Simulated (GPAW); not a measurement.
Records of electronic-structure calculations.

## GaN: plasmons and their dispersion

It takes space group F-43m (No. 216, cubic). The conventional cell has a = 4.507 Å, b = 4.507 Å, c = 4.507 Å, α = 90.00°, β = 90.00°, γ = 90.00°. Nearest to Ga lie 4 N at 1.95 Å. N has 4 Ga at 1.95 Å nearest. Farther neighbours and most contacts between anions are not listed.

```
Ga N
1.0
     0.00000    2.25350    2.25350
     2.25350    0.00000    2.25350
     2.25350    2.25350    0.00000
Ga N
1 1
Direct
  0.00000 0.00000 0.00000
  0.25000 0.25000 0.25000
```

- method: DFT, PBE, plane-wave PAW (GPAW data sets), scalar-relativistic, RPA, finite momentum transfer (and 3 further levels or steps)
- program: GPAW 26.7.0
- settings of one run: response mesh 18×18×18, line width 0.2 eV, local field cutoff 60 eV, cutoff 500 eV, momentum 0.134 Å⁻¹, RPA kernel
- cost: 4 runs, 5.7 min in all on 1 thread of Arm Neoverse V1, shared host (the runs of this entry)
- notes: The window ends at 36 eV, and stronger loss can lie above it. Excitons are missing, and the PBE gap shifts the onset of loss.
- centre of weight of the strongest loss peak in the window (loss at finite momentum, q = 0.13 per Å): 21.0 eV
- centre of weight of the strongest loss peak in the window (loss with ALDA, q = 0.13 per Å): 21.0 eV

The centre of weight of the loss peak changes by under 1 % in “loss with ALDA”. At q = 0.13 Å⁻¹ the loss function has distinct maxima near 21.4 eV and 31.8 eV. 

[Machine, clock and banner lines and Python warnings are left out of the logs.]

[Logs are printed without paths, hosts, clocks, repeated set-up lines and the standing remarks that a program may print on its own settings, such as how far it seeks lower states.]

[Hosts, paths, dates, database ids (printed as entryN), source tags and the programs' standing remarks are cut or masked in the printed files.]
